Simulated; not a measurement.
# The substitutional impurity Sn_Zn in ZnO (P6_3mc) at charge +1, part 2 of 2

One charge state (+1) of a substitutional impurity in ZnO (P6_3mc), run in a cell of 72 host atoms with 1 Zn taken out and 1 Sn put in.

Plane-wave PAW DFT, r2SCAN; relaxation and single points of a defect supercell at fixed charge in a uniform background.

So far: Set-up; Relaxing the atoms, r2SCAN.

**3. Single point**

Level of this step: plane-wave PAW DFT, r2SCAN; single point of a charged defect supercell on the structure relaxed with r2SCAN; PAW set soft_1.

Defect states can disperse in a cell of this size, so the energy is taken again at a 2×2×2 shifted mesh, on the relaxed structure. This run also reports how far each state near the gap is spread, and the spin density at the nuclei.

The sampling is now a 2×2×2 shifted mesh.

The input, qp1_M1.point/input.yaml:

```yaml
crystal:
  checkpoint: "../qp1_M1.relax.run"
  host: checkpoint
total_charge: 1
basis:
  ecutwfc: 500
  xc_grid: 2
hamiltonian:
  xc: r2scan
  pseudopotentials: { kind: paw, paw: { folder: soft_1 } }
kpoints:
  mp_grid: { grid: [2, 2, 2], shift: [0.5, 0.5, 0.5] }
magnetization:
  spin_polarized: true
  initial_magnetization: 1
  spin_locking: { lock_magnetization: hard }
scf:
  occupations: { method: fermi_dirac, width: 0.01 }
  max_iter: 100
output:
  forces: true
  eigenvalues: true
  charged_corrections:
    epsilon: [5.3, 5.3, 5.34]
    static_epsilon: [10.07, 10.07, 10.93]
    defect_position: [0.444444, 0.555556, 0.500209]
  eigenstates: { localisation: true }
  populations: true
  efg: {}
  band_densities: [{ bands: [v1, v1] }, { bands: [c1, c1] }]
  write_density: true
  write_potential: true
  volumetric_format: npy
checkpoint:
  read: "../qp1_M1.relax.run"
  write: "../qp1_M1.point.run"
  compress: false
  write_wavefunctions: false
  write_every: 100000
```

On the command line:

```
$ dft run input.yaml --threads 4 --pin off --max-ram 15073MiB --backend cpu --events-out ev --progress --plain --runs-dir out
```

Numbers of over 12 decimals in the logs are rounded to 6 here.

The log of the run:

```text
[...]
crystal.checkpoint: the structure is that of <dir>, a `relax` run, at its step 5: its result, under r2scan at a charge of 1 e; 72 atoms read, 0 with a starting moment; crystal.structure_sha256 for this input is
Sn: output.efg is read without spin–orbit coupling, which moves field gradients at and beside such atoms by some per cent and up to a factor of two; PAW files take it under magnetization.noncollinear and magnetization.spin_orbit
[...]
Crystal: 72 atoms, lattice volume = 850.248 Å³
Basis set: ecut = 500 eV, 21561 PW (Γ), exchange–correlation on 144×144×160 points (8 copies of the dense FFT grid, shifted against one another)
Bands: 397, of which v1, the nominal top of the filled ones, is band 325 counted from 1 (324 counted from 0)
Symmetry: 1 space group operations
[...]
k-points: 4 of 8 (time reversal used)
[...]
Stability of the state it starts from, as read at its close in the collinear treatment: not read, because the mixer in use, unlike msr1, does not test its closes by its own steps (another_mixer); its run was given moments
Starting moments: Σ|m| = 1 μB on 72 of 72 sites; this step starts from the density that it was given
[...]
SCF iter  12: F=-142937.601221 eV  HF=-142937.601221 eV  |F-HF|=4.66e-9  |Δ(HF+E_count)|=   1.54e-8  Δρ=7.37e-7 (↑7.37e-7 ↓7.13e-7)  dr2=1.05e-8  dr2_τ=9.98e-11  dr2_m=1.48e-10  M=1.000 μB ∫|m|=1.068 μB  ethr=4.17e-12  ⟨swp⟩=7.0  Hψ=18142  notcnv=0
SCF 1 converged in 12 iterations: F = -142937.601221 eV  dr2 = 1.05e-8
[...]
this state was not tested for a lower state beside it, because the mixer in use, unlike msr1, does not test its closes by its own steps (another_mixer; see scf.mixing.algorithm and scf.lower_state_search)
SCF converged after 12 iterations
Magnetization: 1.0000 μB (325.0000 up, 324.0000 down)
Absolute magnetization: 1.0700 μB (∫|ρ↑−ρ↓|, with the PAW one-centre terms)
[...]
Per-site moments (μB) at R_I (Å): [(0.000488979, 0.808739), (0.000826566, 0.809604), (0.00890244, 0.807724), [... 69 left out ...]
Free energy (F): -142937.601221 eV
[...]
Internal energy: -142937.601221 eV  (E = F + TS)
E sigma→0 (E₀):  -142937.601221 eV
Fermi energy:    8.848250 (↑ 9.316379, ↓ 7.958952) eV
[...]
--- Forces (eV/Å), atoms counted from 1 ---
  atom   1  Zn    -0.01559782    -0.00530600    -0.00166017
  atom   2  Zn     0.00480040    -0.01825192     0.00760166
  [... 3 atoms left out ...]
  atom   6  Zn    -0.01053830    -0.06952698     0.01821789
  [... 4 atoms left out ...]
  atom  11  O      0.18693370     0.12734503     0.07853200
  [... 18 atoms left out ...]
  atom  30  Zn     0.01577938    -0.06905870     0.01948986
  [... 4 atoms left out ...]
  atom  35  O     -0.19142274     0.10787658     0.08511267
  atom  36  O      0.00006783    -0.00570058     0.04665433
  [... 1 atom left out ...]
  atom  38  Sn     0.00430669     0.00070103    -0.02058220
  [... 1 atom left out ...]
  atom  40  O      0.01477068    -0.00372058    -0.26010710
  [... 2 atoms left out ...]
  atom  43  O     -0.01404121    -0.22500185     0.08336027
  [... 18 atoms left out ...]
  atom  62  Zn     0.06636633     0.01734051     0.01990373
  [... 7 atoms left out ...]
  atom  70  Zn     0.05492239     0.04061945     0.02015200
  [... 2 atoms left out ...]
  max |Σ_I F_I| component: 3.08e-2 eV/Å
--- PAW observables at the nuclei: V_zz in 10²¹ V/m², potentials from the cell's mean, atoms counted from 1 ---
  [... 10 lines on atoms farther from the defect left out ...]
  atom   6  Zn V_zz =    +3.143927   η = 0.3041   by run symmetry: allowed
            electrostatic potential = -3945.899214 V   contact ρ = 169865.925603 e/Å³   contact ρ_s (e/Å³): all electrons +0.359387, valence +0.359747
  [... 8 lines on atoms farther from the defect left out ...]
  atom  11  O  V_zz =    +3.832510   η = 0.1464   by run symmetry: allowed
[...]
atom  30  Zn V_zz =    +3.139621   η = 0.3008   by run symmetry: allowed
[...]
atom  35  O  V_zz =    +3.877153   η = 0.1459   by run symmetry: allowed
[...]
atom  36  O  V_zz =    -0.476202   η = 0.0055   by run symmetry: allowed
[...]
atom  38  Sn V_zz =    +1.337788   η = 0.1139   by run symmetry: allowed
[...]
atom  40  O  V_zz =    +3.687335   η = 0.0072   by run symmetry: allowed
[...]
atom  43  O  V_zz =    +3.837596   η = 0.1443   by run symmetry: allowed
[...]
atom  62  Zn V_zz =    +3.160715   η = 0.2981   by run symmetry: allowed
[...]
atom  70  Zn V_zz =    +3.150534   η = 0.3091   by run symmetry: allowed
[...]
F Makov-Payne    = n/a  (the rows are of the electrons' constant alone; dft place-levels tells what screens the charge)
[...]
--- Band table (eV; the first three rows and the last of 8) ---
[...]
[... further k-points left out ...]
--- Löwdin populations: 72 sites ---
  site symbol       q [e]    m [muB]
     0     Zn     10.5143     0.0032
     1     Zn     10.5165     0.0028
  [... 3 atoms left out ...]
     5     Zn     10.5217     0.0124
  [... 4 atoms left out ...]
    10      O      7.1071     0.0703
  [... 18 atoms left out ...]
    29     Zn     10.5229     0.0134
  [... 4 atoms left out ...]
    34      O      7.1076     0.0699
    35      O      7.3017     0.0109
  [... 1 atom left out ...]
    37     Sn     12.6547     0.2489
  [... 1 atom left out ...]
    39      O      7.1106     0.0786
  [... 2 atoms left out ...]
    42      O      7.1071     0.0703
  [... 18 atoms left out ...]
    61     Zn     10.5229     0.0134
  [... 7 atoms left out ...]
    69     Zn     10.5218     0.0124
  [... 2 atoms left out ...]
  spilling = 0.008935 (of n_electrons = 649.000000)
--- Band densities, each state counted as filled ---
  window                                       electrons  max residual (eV)  cut levels
  bands: [v1, v1]                    1.000000 + 1.000000             2.2e-4           0
  bands: [c1, c1]                    1.000000 + 1.000000             2.2e-4           0
```

Run time: 9.8 min. Hardware: 4 threads of Arm Neoverse V1, shared host; peak memory 8.3 GiB.

Reading the cycles: dr2 is the Hartree energy of the density residual (eV), the measure of convergence; HF is the Harris–Foulkes estimate of the energy, which meets the free energy F at convergence.

Under r2SCAN at a 2×2×2 shifted mesh the largest force component on this structure is 0.26 eV/Å, so it isn't at rest in these settings.

States next to the filling edge at the first k-point, on the run's own zero (eigenstates.tsv). The participation number counts the atoms that a state is spread over, of 72; bands count from 0.

```
spin  band  energy (eV)  occupation  participation  largest share on  share
down   318        6.671        1.00           51.3                O4   0.04
down   319        6.737        1.00           51.3               O15   0.04
down   320        6.743        1.00           46.1               O31   0.04
down   321        6.755        1.00           50.5               O39   0.04
down   322        6.886        1.00           54.4               O20   0.03
down   323        6.972        1.00           49.7               O55   0.04
down   324        9.220        0.00           16.9              Sn38   0.17
down   325       10.079        0.00           52.4              Sn38   0.06
down   326       10.613        0.00           59.4               O19   0.03
down   327       10.764        0.00           58.8              Zn34   0.04
down   328       11.261        0.00           55.7               O55   0.03
  up   319        6.724        1.00           50.6               O15   0.04
  up   320        6.732        1.00           46.1               O31   0.04
  up   321        6.744        1.00           50.1               O39   0.04
  up   322        6.874        1.00           54.0               O20   0.03
  up   323        6.961        1.00           49.0               O55   0.04
  up   324        8.874        1.00           11.6              Sn38   0.21
  up   325        9.986        0.00           62.0              Sn38   0.04
  up   326       10.581        0.00           59.2               O19   0.03
  up   327       10.718        0.00           57.6              Zn34   0.04
  up   328       11.212        0.00           56.3               O55   0.03
  up   329       11.503        0.00           58.2              Sn38   0.03
```

Löwdin populations of the atoms near the centre, and their excess over far atoms of the same element, which can also hold differences between inequivalent host sites (the log counts sites from 0):

```
atom  distance from the centre (Å)  electrons  excess
Sn38                          0.01     12.655       -
 O35                          2.04      7.108  -0.205
 O11                          2.04      7.107  -0.205
 O43                          2.05      7.107  -0.205
 O40                          2.07      7.111  -0.202
 O36                          3.21      7.302  -0.011
Zn30                          3.29     10.523   0.006
 Zn6                          3.29     10.522   0.005
```

The largest moments in the atoms' spheres: O40 0.08, O43 0.07, O11 0.07, O35 0.07, Sn38 0.06, O36 0.01 μB.

Contact couplings A = (2/3) μ0 ge μB gN μN ρs / (2S h), for each element's most abundant magnetic isotope:

```
atom  isotope  distance from the centre (Å)  contact spin density (e/Å³)   A (MHz)
Sn38    119Sn                          0.01                         41.0  -10172.8
 O40      17O                          2.07                         1.55    -139.2
 O35      17O                          2.04                         1.40    -125.6
 O43      17O                          2.05                         1.37    -122.7
 O11      17O                          2.04                         1.37    -122.7
 O36      17O                          3.21                        0.240     -21.5
 O19      17O                          3.79                        0.192     -17.2
Zn14     67Zn                          3.29                        0.408      16.9
Zn46     67Zn                          3.30                        0.408      16.9
Zn30     67Zn                          3.29                        0.405      16.8
```

Spin density in the ac plane at fractional y = 0.556, through the centre, with atoms of Zn and O and Sn within 0.45 Å of it.

Ten even steps from '_' (-0.03 e/Å³) to '@' (0.25 e/Å³), each cell a mean:
```
______..__________________________________..__________
______________________________________________________
____________________........__________________________
________________................______________________
____________..........................____________....
......______............::..........________..........
............__....__..::--..____....__................
............__..____..**@@--..__..____..........______
____......____....__..::--..__......__........________
____________............__............________________
________............::......::............____________
________..............____................____________
________..________....____......______....____________
____......________....::::....________........________
____........______............________........________
______........____..............__........____________
____________..........______..........________________
____......__......____......____....____....__________
__........__________....::..__________........________
__........____________......__________..........______
__........__________........____________......________
__________________............________________________
__________________....__......________________________
____....____________........____________....__________
```
Columns run along a (9.7 Å), rows up along c (10.4 Å). Atoms in or near the plane, at fractional coordinates: Zn at (0.11, 0.00), O at (0.11, 0.19), Zn at (0.11, 0.50), O at (0.11, 0.69), Zn at (0.44, 0.00), O at (0.44, 0.19), Sn at (0.44, 0.50), O at (0.44, 0.70), Zn at (0.78, 0.00), O at (0.78, 0.19), Zn at (0.78, 0.50), O at (0.78, 0.69).

Valence density in the ac plane at fractional y = 0.556, through the centre, with atoms of Zn and O and Sn within 0.45 Å of it. It is the smooth field of the valence electrons, not physical close to the nuclei.

Ten steps, logarithmic in the rise over the least value, from '0' (0 e/Å³) to '9' (29 e/Å³), each cell a mean:
```
137852111137852111137852111
112321111112321111112321111
000000000000000000000000010
000000000000000000000000000
000000000000000000000000000
112321111123321111112321111
135642111136652111135642111
146652100136652000146652100
024431000023431000024431000
012210000012221000012210000
125531000135642000024641000
159962000257763100138973100
147851111146763111136862111
112311111123431111112321111
000000000000000000000000000
000000000000000000000000000
000000000000000000000000000
112321111113321111112321111
135642111135652111135642111
146652100136652100136652100
024431000024431000024431000
012210000012210000012210000
024531000024531000024531000
148962100148972100148962100
```
Columns run along a (9.7 Å), rows up along c (10.4 Å). Atoms in or near the plane, at fractional coordinates: Zn at (0.11, 0.00), O at (0.11, 0.19), Zn at (0.11, 0.50), O at (0.11, 0.69), Zn at (0.44, 0.00), O at (0.44, 0.19), Sn at (0.44, 0.50), O at (0.44, 0.70), Zn at (0.78, 0.00), O at (0.78, 0.19), Zn at (0.78, 0.50), O at (0.78, 0.69).

Electrostatic potential energy in the ac plane at fractional y = 0.556, through the centre, with atoms of Zn and O and Sn within 0.45 Å of it. With pseudopotentials it is smooth inside the atoms' cores, unlike the true potential.

Ten even steps from '_' (-49 eV) to '@' (12 eV), each cell a mean:
```
%%==____::##@@@@@@%%==____::**@@@@@@%%==____..**@@@@@@
@@%%++++**@@@@@@@@@@%%++++**@@@@@@@@@@%%++++**%%@@@@@@
@@@@@@@@@@@@@@@@@@@@@@@@@@@@@@@@@@@@@@@@@@@@@@@@@@@@@@
@@@@@@@@@@@@@@@@@@@@@@@@@@@@@@@@@@@@@@@@@@@@@@@@@@@@@@
@@@@@@@@@@@@@@@@@@@@@@@@@@@@@@@@@@@@@@@@@@@@@@@@@@@@@@
@@@@%%%%@@@@%%%%%%@@@@##**%%@@@@%%%%@@@@%%%%@@@@%%%%%%
@@##==--++@@@@%%@@@@##--::==%%@@%%@@@@##----++@@@@%%%%
@@**--::==%%@@@@@@@@##--::==%%@@@@@@@@**--..==%%@@@@@@
@@@@**++##@@@@@@@@@@@@##**%%@@@@@@@@@@@@**++##@@@@@@@@
@@@@%%%%@@@@@@@@@@@@%%****##%%@@@@@@@@@@%%%%%%@@@@@@@@
%%++::::==%%@@@@@@##++++**++**%%@@@@@@##--::--##@@@@@@
##::____..**@@@@@@**++@@@@##++%%@@@@%%==______++@@@@@@
%%--____::##@@@@@@##==%%%%**++%%@@@@%%++..__..**@@@@@@
@@##++++##@@@@@@@@%%**++==++##@@@@@@@@%%**++**%%@@@@@@
@@@@@@@@@@@@@@@@@@@@@@%%%%%%@@@@@@@@@@@@@@@@@@@@@@@@@@
@@@@@@@@@@@@@@@@@@@@@@@@@@@@@@@@@@@@@@@@@@@@@@@@@@@@@@
@@@@@@@@@@@@@@@@@@@@@@@@@@@@@@@@@@@@@@@@@@@@@@@@@@@@@@
@@@@%%%%@@@@@@%%%%@@@@%%##@@@@@@%%%%@@@@%%%%@@@@@@%%%%
@@##==--++@@@@%%%%@@##--::++%%@@%%%%@@##==--++%%@@%%%%
@@**::::==@@@@@@@@@@##::::==%%@@@@@@@@##--..==%%@@@@@@
@@@@**++##@@@@@@@@@@@@****##@@@@@@@@@@@@**++##@@@@@@@@
@@@@%%%%%%@@@@@@@@@@@@%%%%%%@@@@@@@@@@@@%%%%%%@@@@@@@@
@@**--::==%%@@@@@@@@**--::==%%@@@@@@@@**--::==%%@@@@@@
%%--____..**@@@@@@%%--____..**@@@@@@%%--____..++@@@@@@
```
Columns run along a (9.7 Å; values clipped at the 3rd and 97th percentile), rows up along c (10.4 Å). Atoms in or near the plane, at fractional coordinates: Zn at (0.11, 0.00), O at (0.11, 0.19), Zn at (0.11, 0.50), O at (0.11, 0.69), Zn at (0.44, 0.00), O at (0.44, 0.19), Sn at (0.44, 0.50), O at (0.44, 0.70), Zn at (0.78, 0.00), O at (0.78, 0.19), Zn at (0.78, 0.50), O at (0.78, 0.69).

From the caveats of place-levels on the r2SCAN run of this state at a 2×2×2 shifted mesh, each cut to its opening words:

- charge +1 (1 μB): it parts from the run at its places by a charge that spreads by about 1.9 Å along one vector (1.5 Å or more is wide), by the spins about the atoms, where the [...]
- charge +1 (1 μB): its displacements don't fall off away from the defect: farther atoms stand 0.018 Å off the host's places
- charge +1 (1 μB): its moments are held at its close (magnetization.spin_locking), by a field of 0.026 eV a Bohr magneton, and its energy and levels are of the state that this [...]
- charge +1 (1 μB): flagged: stability check not made

**4. Summary of results**

| Item | Value |
| --- | --- |
| charge | +1 |
| total moment | 1.00 μB, locked in the input |
| energy gained in the first finished relaxation of this state as set up | 1.57 eV, from the randomly displaced start |
| largest displacement from the ideal sites | 0.11 Å |
| neighbours of Sn38 | O 2.05, O 2.05, O 2.05, O 2.07, O 3.21, Zn 3.29, Zn 3.29, Zn 3.29, Zn 3.29, Zn 3.29, Zn 3.29, Zn 3.29, Zn 3.29, Zn 3.30 Å |
| move of Sn38 off its site | 0.01 Å |
| states at the filling edge | highest filled above lowest empty |
| largest moment in an atom's sphere | 0.08 μB on O40; 3 others come within a tenth of that |

At charge +1 the cell relaxes by 1.57 eV from its start (a figure that depends in part on that start) in its first finished relaxation; after the last one (r2SCAN) atoms stand up to 0.11 Å from the ideal sites. place-levels (r2SCAN) holds charge +1 at 1 μB, and puts (+2/+1) at 1.34 eV and (+1/0) at 1.64 eV (no change of the lowest state) above the valence top, with a gap of 1.23 eV. The energy fell by 1.571 eV from the randomly displaced start; against the sites as typed, Zn33 ends farthest off, by 0.11 Å, once the mean shift is taken out. Against a neutral run at the same places, place-levels reads the difference in charge as wide (1.90 Å where it is widest against the cell, wide from 1.46 Å); the carrier so read can be that of either run. Under r2SCAN at a 2×2×2 shifted mesh, the highest filled level lies above the lowest empty one, over k-points or spin channels, under a smearing of 0.01 eV. Limits: r2SCAN makes the gap too small and tends to spread out bound carriers; spin–orbit coupling, which can matter with heavy atoms, is left out; force components of up to 0.26 eV/Å remain in a run at the final settings.

[Logs are printed without paths, hosts, clocks, repeated set-up lines and the standing remarks that a program may print on its own settings, such as how far it seeks lower states.]

[Hosts, paths, dates, database ids (printed as entryN), source tags and the programs' standing remarks are cut or masked in the printed files.]

[A defect's name tells the site on which it was built; relaxed atoms can leave that site.]

[For some hosts the program warned that the k-mesh of the response run may be too coarse for force constants and the static dielectric constant; such warnings are not shown here.]
